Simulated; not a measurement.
# C (Fd-3m): V_C-Si_C, q = −1, part 2 of 2

One charge state (−1) of a complex in C (Fd-3m), run in a cell of 128 host atoms with 1 site emptied and Si put on another atom's site.

Plane-wave PAW DFT, PBEsol; relaxation and single points of a defect supercell at fixed charge in a uniform background.

So far. Step 2 (Geometry, PBEsol): Among the atoms that came to bonding distance: C78–Si54 1.98 Å (from 2.51); C84–Si54 1.98 Å (from 2.51); C85–Si54 1.95 Å (from 2.51).

## Step 3: Single point on the relaxed structure

Level of this step: plane-wave PAW DFT, PBEsol; single point of a charged defect supercell on the structure relaxed with PBEsol; PAW set soft_1.

The relaxed structure is kept and the sampling changed to a 2×2×2 shifted mesh. This run also reports how far each state near the gap is spread, and the spin density at the nuclei.

The sampling is now a 2×2×2 shifted mesh.

The input, qm1_M1.point/input.yaml:

```yaml
crystal:
  checkpoint: "../qm1_M1.relax.run"
  host: checkpoint
total_charge: -1
basis:
  ecutwfc: 420
  xc_grid: 2
hamiltonian:
  xc: pbesol
  pseudopotentials: { kind: paw, paw: { folder: soft_1 }, xc_functional: pbe }
kpoints:
  mp_grid: { grid: [2, 2, 2], shift: [0.5, 0.5, 0.5] }
magnetization:
  spin_polarized: true
  initial_magnetization: 1
  spin_locking: { lock_magnetization: hard }
scf:
  occupations: { method: fermi_dirac, width: 0.01 }
  max_iter: 80
output:
  forces: true
  eigenvalues: true
  charged_corrections:
    epsilon: 5.87
    static_epsilon: 5.87
    defect_position: [0.40625, 0.53125, 0.53125]
  eigenstates: { localisation: true }
  populations: true
  efg: {}
checkpoint:
  read: "../qm1_M1.relax.run"
  write: "../qm1_M1.point.run"
  compress: false
  write_wavefunctions: false
  write_every: 100000
```

The run is started by

```console
dft run input.yaml --threads 4 --pin off --max-ram 15073MiB --backend cpu --events-out ev --progress --plain --runs-dir out
```

Numbers of over 12 decimals in the logs are rounded to 6 here.

Output:

```text
[...]
crystal.checkpoint: the structure is that of <dir>, a `relax` run, at its step 9: its result, under pbesol at a charge of -1 e; 127 atoms read, 0 with a starting moment; crystal.structure_sha256 for this input is
[...]
Crystal: 127 atoms, lattice volume = 718.100 Å³
Basis set: ecut = 420 eV, 14163 PW (Γ), exchange–correlation on 144×144×144 points (8 copies of the dense FFT grid, shifted against one another)
Bands: 382, of which v1, the nominal top of the filled ones, is band 255 counted from 1 (254 counted from 0)
Symmetry: 1 space group operations
[...]
k-points: 4 of 8 (time reversal used)
[...]
Stability of the state it starts from, as read at its close in the collinear treatment: not read negative (Ritz values of 1 − χ₀K, real part plus size of imaginary part, from 1.0 to 1.9, by its mixing steps under no symmetry); [...]
Starting moments: Σ|m| = 1 μB on 127 of 127 sites; this step starts from the density that it was given
[...]
iter 1 solved again at ethr=3.85e-5 eV; its pass at ethr=3.10e-3 eV (dr2=1.96e-1 eV) is discarded
[...]
SCF iter   9: F=-31682.001288 eV  HF=-31682.001288 eV  |F-HF|=2.51e-10  |Δ(HF+E_count)|=  2.40e-10  Δρ=1.81e-7 (↑1.57e-7 ↓1.81e-7)  dr2=5.05e-10  dr2_m=8.31e-11  M=1.000 μB ∫|m|=1.058 μB  ethr=1.12e-12  ⟨swp⟩=3.0  Hψ=5116  notcnv=0
SCF 1 converged in 9 iterations: F = -31682.001288 eV  dr2 = 5.05e-10
[...]
SCF converged after 9 iterations
[...]
Magnetization: 1.0000 μB (255.0000 up, 254.0000 down)
Absolute magnetization: 1.0613 μB (∫|ρ↑−ρ↓|, with the PAW one-centre terms)
[...]
Per-site moments (μB) at R_I (Å): [(0.000363867, 0.634605), (0.000244735, 0.634668), (0.000477999, 0.634151), [... 124 left out ...]
Free energy (F): -31682.001288 eV
[...]
Internal energy: -31682.001182 eV  (E = F + TS)
E sigma→0 (E₀):  -31682.001235 eV
Entropy (-TS):   -0.000106 eV (-0.001 meV/atom)
Fermi energy:    14.379576 (↑ 16.094225, ↓ 14.300280) eV
[...]
--- Forces (eV/Å), atoms counted from 1 ---
  atom   1  C      0.03506121     0.03998052     0.04001902
  atom   2  C     -0.02917852    -0.03467582    -0.03510687
  [... 50 atoms left out ...]
  atom  53  C     -0.06492862    -0.15319237    -0.15338025
  atom  54  Si    -0.01654023    -0.00466640    -0.00787151
  atom  55  C     -0.32465804    -0.09364329    -0.00793626
  [... 4 atoms left out ...]
  atom  60  C      0.16558418    -0.05178330    -0.03907012
  atom  61  C     -0.32866290    -0.00423684    -0.09436294
  [... 16 atoms left out ...]
  atom  78  C      0.32778947    -0.00276333     0.09026125
  atom  79  C     -0.17016955     0.05151456     0.03851847
  [... 4 atoms left out ...]
  atom  84  C      0.32505294     0.08921982     0.00108676
  atom  85  C      0.06842984     0.15733488     0.16023297
  [... 4 atoms left out ...]
  atom  90  C     -0.16841795     0.04135288     0.04515082
  [... 37 atoms left out ...]
  max |Σ_I F_I| component: 3.28e-7 eV/Å
--- PAW observables at the nuclei: V_zz in 10²¹ V/m², potentials from the cell's mean, atoms counted from 1 ---
  [... 104 lines on atoms farther from the defect left out ...]
  atom  53  C  V_zz =    -2.847143   η = 0.1307   by run symmetry: allowed
            electrostatic potential = -420.645768 V   contact ρ = 860.173990 e/Å³   contact ρ_s (e/Å³): all electrons +0.176968, valence +0.235624
  atom  54  Si V_zz =    +1.399704   η = 0.5101   by run symmetry: allowed
[...]
atom  55  C  V_zz =    -2.452379   η = 0.1242   by run symmetry: allowed
[...]
atom  60  C  V_zz =    +0.419928   η = 0.8953   by run symmetry: allowed
[...]
atom  61  C  V_zz =    -2.451058   η = 0.1242   by run symmetry: allowed
[...]
atom  78  C  V_zz =    -2.447734   η = 0.1239   by run symmetry: allowed
[...]
atom  79  C  V_zz =    +0.420078   η = 0.8947   by run symmetry: allowed
[...]
atom  84  C  V_zz =    -2.449513   η = 0.1239   by run symmetry: allowed
[...]
atom  85  C  V_zz =    -2.848447   η = 0.1309   by run symmetry: allowed
[...]
atom  90  C  V_zz =    +0.419346   η = 0.8974   by run symmetry: allowed
[...]
--- Charged-cell corrections in eV (Makov–Payne, q = -1.000 e, ε = 5.870) ---
[...]
E_corr1          = +0.395605  (monopole, q²α_M/2εL)
[...]
--- Band table (eV; the first three rows and the last of 8) ---
[...]
[... further k-points left out ...]
--- Löwdin populations: 127 sites ---
  site symbol       q [e]    m [muB]
     0      C      3.9922     0.0006
     1      C      3.9920     0.0003
  [... 50 atoms left out ...]
    52      C      4.2286     0.0855
    53     Si      3.1157    -0.0256
    54      C      4.2087     0.1354
  [... 4 atoms left out ...]
    59      C      3.9842     0.0036
    60      C      4.2086     0.1355
  [... 16 atoms left out ...]
    77      C      4.2084     0.1360
    78      C      3.9842     0.0036
  [... 4 atoms left out ...]
    83      C      4.2085     0.1358
    84      C      4.2286     0.0854
  [... 4 atoms left out ...]
    89      C      3.9842     0.0036
  [... 37 atoms left out ...]
  spilling = 0.003405 (of n_electrons = 509.000000)
```

Run time: 5 min. Hardware: 4 threads of Arm Neoverse V2, shared host; peak memory 5.5 GiB; 18 min of CPU time.

In the SCF lines HF is the Harris–Foulkes energy and dr2 the Hartree energy of the density residual, in eV; the loop may stop once dr2 is under the threshold and the program's other checks hold. Hψ counts applications of the Hamiltonian.

Under PBEsol at a 2×2×2 shifted mesh the largest force component on this structure is 0.33 eV/Å, so it isn't at rest in these settings.

From eigenstates.tsv, first k-point; energies on the run's zero. The participation number counts the atoms that a state is spread over, of 127; bands count from 0.

```
spin  band  energy (eV)  occupation  participation  largest share on  share
down   248       12.377        1.00           84.4              Si54   0.03
down   249       12.755        1.00           46.8              Si54   0.07
down   250       12.783        1.00           41.8              Si54   0.07
down   251       12.986        1.00           60.7              Si54   0.06
down   252       13.120        1.00          122.0               C77   0.01
down   253       14.239        1.00           13.4               C53   0.17
down   254       14.630        0.00           14.5               C78   0.12
down   255       17.997        0.00          119.6              C126   0.01
down   256       18.038        0.00          119.5               C26   0.01
down   257       18.045        0.00          121.0               C95   0.01
down   258       18.071        0.00          113.2               C43   0.01
  up   249       12.657        1.00           30.1              Si54   0.08
  up   250       12.690        1.00           60.3               C53   0.06
  up   251       12.914        1.00           88.6              Si54   0.03
  up   252       13.109        1.00          121.7               C77   0.01
  up   253       14.055        1.00           14.4               C53   0.16
  up   254       14.391        1.00           16.2               C78   0.12
  up   255       17.990        0.00          119.9              C126   0.01
  up   256       18.030        0.00          119.7               C26   0.01
  up   257       18.037        0.00          121.5               C95   0.01
  up   258       18.064        0.00          113.5               C43   0.01
  up   259       18.069        0.00          118.4               C64   0.01
```

Valence electrons by atom (Löwdin), nearest atoms first, with the excess over far atoms of the same element, which can also hold differences between inequivalent host sites (the log counts sites from 0):

```
atom  distance from the centre (Å)  electrons  excess
Si54                          0.00      3.116       -
 C85                          1.95      4.229   0.236
 C53                          1.96      4.229   0.236
 C84                          1.97      4.209   0.216
 C78                          1.98      4.208   0.216
 C61                          1.98      4.209   0.216
 C55                          1.98      4.209   0.217
 C90                          2.66      3.984  -0.008
```

The largest moments in the atoms' spheres: C78 0.06, C84 0.06, C61 0.06, C55 0.06, C53 0.04, C85 0.04 μB.

Contact couplings A = (2/3) μ0 ge μB gN μN ρs / (2S h), for each element's most abundant magnetic isotope:

```
atom  isotope  distance from the centre (Å)  contact spin density (e/Å³)  A (MHz)
Si54     29Si                          0.00                       -0.322     42.4
 C78      13C                          1.98                        0.226     37.6
 C84      13C                          1.97                        0.226     37.6
 C61      13C                          1.98                        0.225     37.5
 C55      13C                          1.98                        0.225     37.5
 C53      13C                          1.96                        0.177     29.5
 C85      13C                          1.95                        0.177     29.5
 C70      13C                          4.07                       0.0283      4.7
 C37      13C                          4.07                       0.0282      4.7
 C82      13C                          4.07                       0.0282      4.7
```

From the caveats of place-levels on the PBEsol run of this state at a 2×2×2 shifted mesh, each cut to its opening words:

- charge −1 (1 μB): how wide its charge is, is not read beside other atoms or cores, and a band state would take no correction
- charge −1 (1 μB): its moments are held at its close (magnetization.spin_locking), by a field of 0.011 eV a Bohr magneton, and its energy and levels are of the state that this [...]

## Step 4: Outcome

```
charge                                                                 : −1
total moment                                                           : 1.00 μB, locked in the input
energy gained in the first finished relaxation of this state as set up : 14.84 eV, from the randomly displaced start
largest displacement from the ideal sites                              : 0.76 Å
atoms nearest to the centre                                            : Si 0.00, C 1.95, C 1.96, C 1.97, C 1.98, C 1.98, C 1.98 Å
correction by place-levels, image charge and alignment (PBEsol)        : 0.41 eV
states at the filling edge                                             : highest filled above lowest empty
```

At charge −1 the cell relaxes by 14.84 eV from its start (a figure that depends in part on that start) in its first finished relaxation; after the last one (PBEsol) atoms stand up to 0.76 Å from the ideal sites. place-levels (PBEsol) holds charge −1 at 1 μB, and puts (0/−1) at 0.97 eV and (−1/−2) at 2.08 eV above the valence top, with a gap of 4.02 eV. The energy fell by 14.845 eV from the randomly displaced start; against the sites as typed, Si54 ends farthest off, by 0.76 Å, once the mean shift is taken out. Against a neutral run at the same places, place-levels reads the difference in charge as wide (1.65 Å where it is widest against the cell, wide from 1.42 Å); the carrier so read can be that of either run. Under PBEsol at a 2×2×2 shifted mesh, the highest filled level lies above the lowest empty one, over k-points or spin channels, under a smearing of 0.01 eV. Limits: PBEsol makes the gap too small and tends to spread out bound carriers; force components of up to 0.33 eV/Å remain in a run at the final settings.

[Logs are printed without paths, hosts, clocks, repeated set-up lines and the standing remarks that a program may print on its own settings, such as how far it seeks lower states.]

[Hosts, paths, dates, database ids (printed as entryN), source tags and the programs' standing remarks are cut or masked in the printed files.]

[A defect's name tells the site on which it was built; relaxed atoms can leave that site.]

[For some hosts the program warned that the k-mesh of the response run may be too coarse for force constants and the static dielectric constant; such warnings are not shown here.]
